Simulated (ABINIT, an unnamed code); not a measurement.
# Sr3AsN (Pm-3m): G0W0 on several meshes in ABINIT, part 2 of 2

How does the mesh move the gap of Sr3AsN (Pm-3m)?

ABINIT 10.8.3; PBEsol and many-body steps on it, plane waves. Known limits of the many-body steps: not at the basis limit; mesh may overstate the screening; screening runs away on this mesh; no spin-orbit coupling; coarse k mesh.

So far. Step 4 (2×2×2): The gap on the mesh goes from 0.40 eV to 0.53 eV, a correction of +0.12 eV. Step 5 (Empty states on the mesh, 4×4×4 mesh, 126 bands): On this mesh the gap is 0.403 eV.

### Step 7. 4×4×4

This step: G0W0 on PBEsol, plane waves, norm-conserving pseudopotentials.

run.abi

```
acell 3*1.0 Angstrom
rprim 
  5.095669390000 0.000000000000 0.000000000000
  0.000000000000 5.095669390000 0.000000000000
  0.000000000000 0.000000000000 5.095669390000
ntypat 3
znucl 38 33 7
natom 5
typat 1 1 1 2 3
xred 
  0.000000000000 0.500000000000 0.500000000000
  0.500000000000 0.000000000000 0.500000000000
  0.500000000000 0.500000000000 0.000000000000
  0.000000000000 0.000000000000 0.000000000000
  0.500000000000 0.500000000000 0.500000000000
pp_dirpath "pseudos"
pseudos "Sr.upf, As.upf, N.upf"
ecut 44
ngkpt 4 4 4
nshiftk 1
shiftk 0 0 0
kptopt 1
chksymbreak 0
istwfk *1
occopt 1
irdwfk 1
optdriver 4
nband 116
gwcalctyp 0
ecutsigx 44
symsigma 1
nkptgw 1
kptgw 
  0.0000000000 0.0000000000 0.0000000000
bdgw 
  27 32
ecuteps 4.2
irdscr 1
ppmodel 1
indata_prefix "in"
outdata_prefix "out"
tmpdata_prefix "tmp"
```

On the command line:

```sh
> OMP_NUM_THREADS=1 mpirun -n 4 abinit run.abi > log
```

Numbers of over 12 decimals in the logs are rounded to 6 here.

What it wrote:

```text
.Version 10.8.3 of ABINIT. v10.8.2 released Aug 2026.

 Symmetries : space group Pm -3 m (#221); Bravais cP (primitive cubic)
[... echo of the input left out ...]
== DATASET  1 ==================================================================
-   mpi_nproc: 4, omp_nthreads: 1 (-1 if OMP is not activated)

--- !DatasetInfo
iteration_state: {dtset: 1, }
dimensions: {natom: 5, nkpt: 10, mband: 116, nsppol: 1, nspinor: 1, nspden: 1, mpw: 12533, }
cutoff_energies: {ecut:  44.0, pawecutdg:  -1.0, }
electrons: {nelect:   5.80000000E+01, charge:   0.00000000E+00, occopt:   1.00000000E+00, tsmear:   1.00000000E-02, }

 SIGMA: Calculation of the GW corrections

 Based on a program developped by R.W. Godby, V. Olevano, G. Onida, and L. Reining.
 Incorporated in ABINIT by V. Olevano, G.-M. Rignanese, and M. Torrent.
.Using double precision arithmetic ; gwpc =  8

[... cell and pseudopotentials left out ...]
--------------------------------------------------------------------------------

 ==== K-mesh for the wavefunctions ====
 Number of points in the irreducible wedge :    10
[... list of points left out ...]
 Together with 48 symmetry operations and time-reversal symmetry
 yields    64 points in the full Brillouin Zone.

 ==== Q-mesh for screening function ====
 Number of points in the irreducible wedge :    10
[... list of points left out ...]
 Together with 48 symmetry operations and time-reversal symmetry
 yields    64 points in the full Brillouin Zone.

 vcoul_init : cutoff-mode = AUXILIARY_FUNCTION
 q-points for optical limit:   1
     1)      0.000010    0.000020    0.000030
 setmesh: FFT mesh size selected  =    60x   60x   60
          total number of points  =       216000

 Number of electrons calculated from density =   58.0000; Expected =   58.0000
[...]
number of k-points in BZ                           64
 number of q-points in BZ                           64
 number of frequencies for dSigma/dE                 9
 frequency step for dSigma/dE [eV]                0.25
 number of omega for Sigma on real axis              0
 max omega for Sigma on real axis  [eV]           0.00
 zcut for avoiding poles [eV]                     0.10

 EPSILON^-1 parameters (SCR file):
 dimension of the eps^-1 matrix on file            365
 dimension of the eps^-1 matrix used               365
 number of plane-waves for wavefunctions         12533
 number of bands                                   116
 number of q-points in IBZ                          10
 number of frequencies                               2
 number of real frequencies                          1
 number of imag frequencies                          1

 matrix elements of self-energy operator (all in [eV])

 Perturbative Calculation

--- !SelfEnergy_ee
iteration_state: {dtset: 1, }
kpoint     : [   0.000,    0.000,    0.000, ]
spin       : 1
KS_gap     :    0.403
QP_gap     :    0.621
Delta_QP_KS:    0.218
data: !SigmaeeData |
     Band     E0 <VxcDFT>   SigX SigC(E0)      Z dSigC/dE  Sig(E)    E-E0       E
       27   6.452 -15.245 -18.016   3.073   0.747  -0.338 -15.019   0.226   6.678
       28   6.452 -15.245 -18.016   3.073   0.747  -0.338 -15.019   0.226   6.678
       29   6.452 -15.245 -18.016   3.073   0.747  -0.338 -15.019   0.226   6.678
       30   6.855  -9.837  -6.061  -3.220   0.800  -0.250  -9.392   0.444   7.300
       31   6.898  -8.473  -4.436  -3.551   0.804  -0.244  -8.083   0.390   7.288
       32   6.898  -8.473  -4.436  -3.551   0.804  -0.244  -8.083   0.390   7.288

== END DATASET(S) ==============================================================
================================================================================

 -outvars: echo values of variables after computation  --------
           etotal      0.0000000000E+00
            nband         116
             nkpt          10
          spgroup         221
 [... the other variables as echoed above ...]

 Calculation completed.
```

This step gave:

* G0W0 gap on the points computed: 0.6100 eV
* starting gap on the mesh: 0.4030 eV
* k of the valence top: 0, 0, 0
* k of the conduction bottom: 0, 0, 0
* Z at the valence top: 0.747
* Z at the conduction bottom: 0.804
* least direct G0W0 gap on the computed points: 0.6100 eV

Against G0W0 in ABINIT (2×2×2 mesh, 116 bands, screening to 114.3 eV, Godby-Needs plasmon pole), the gap moves by +0.082 eV.

### Step 8. The runs together

```csv
run,mesh,bands,screening cutoff (eV),DFT gap (eV),gap on the mesh (eV),direct (eV),ε∞ used
2×2×2,2×2×2,116,114.3,0.403,0.528,0.528,173.40
4×4×4,4×4×4,116,114.3,0.403,0.610,0.610,30.12
```

### Step 9. Outcome

```json
{
  "2×2×2": "0.528 eV",
  "4×4×4": "0.610 eV",
  "known limits": "not at the basis limit; mesh may overstate the screening; screening runs away on this mesh; no spin-orbit coupling; coarse k mesh"
}
```

In words: 4×4×4: +0.082 eV against 2×2×2. Bands and cutoff are finite, so the gap is not at the basis limit. The miss can reach some tenths of an eV and take either sign; the mesh is an error of its own. In the G0W0 runs levels were corrected at 1 k point alone, so a gap called «on the mesh» is the least over those, and an edge elsewhere would be missed. The 2×2×2 mesh is coarse for this cell, which bears on the long-range parts of exchange and screening. For the PBEsol start: The RPA ε∞ on this mesh reaches over 25; with a narrow direct gap a coarse mesh can overstate it, and the correction is then too small. For the PBEsol start: On this mesh the RPA ε∞ passes 90, more than nearly any semiconductor shows; a coarse mesh does this where one point with a narrow direct gap carries much weight. The screening is then too strong, and the G0W0 gap should not be taken as the material's. The many-body steps are scalar-relativistic: spin-orbit coupling is not in them.

[Paths, hosts, dates, memory and timing lines, banners, echoed tables and standing remarks are left out of the program output.]

[Logs are printed without paths, hosts, clocks, repeated set-up lines and the standing remarks that a program may print on its own settings, such as how far it seeks lower states.]

[Runs of the session that timed out or met a known fault of the program may be left out.]

[Hosts, paths, dates, database ids (printed as entryN), source tags and the programs' standing remarks are cut or masked in the printed files.]

[G0W0 gaps are taken among the corrected bands and points alone; a level outside them can change the order at an edge.]

[Where the unnamed code stands beside ABINIT at settings called matched, ABINIT's density can come from a denser mesh and the files from another edition; pairs whose starting gaps differed by over 0.03 eV were left out, so agreement reads better than it is.]
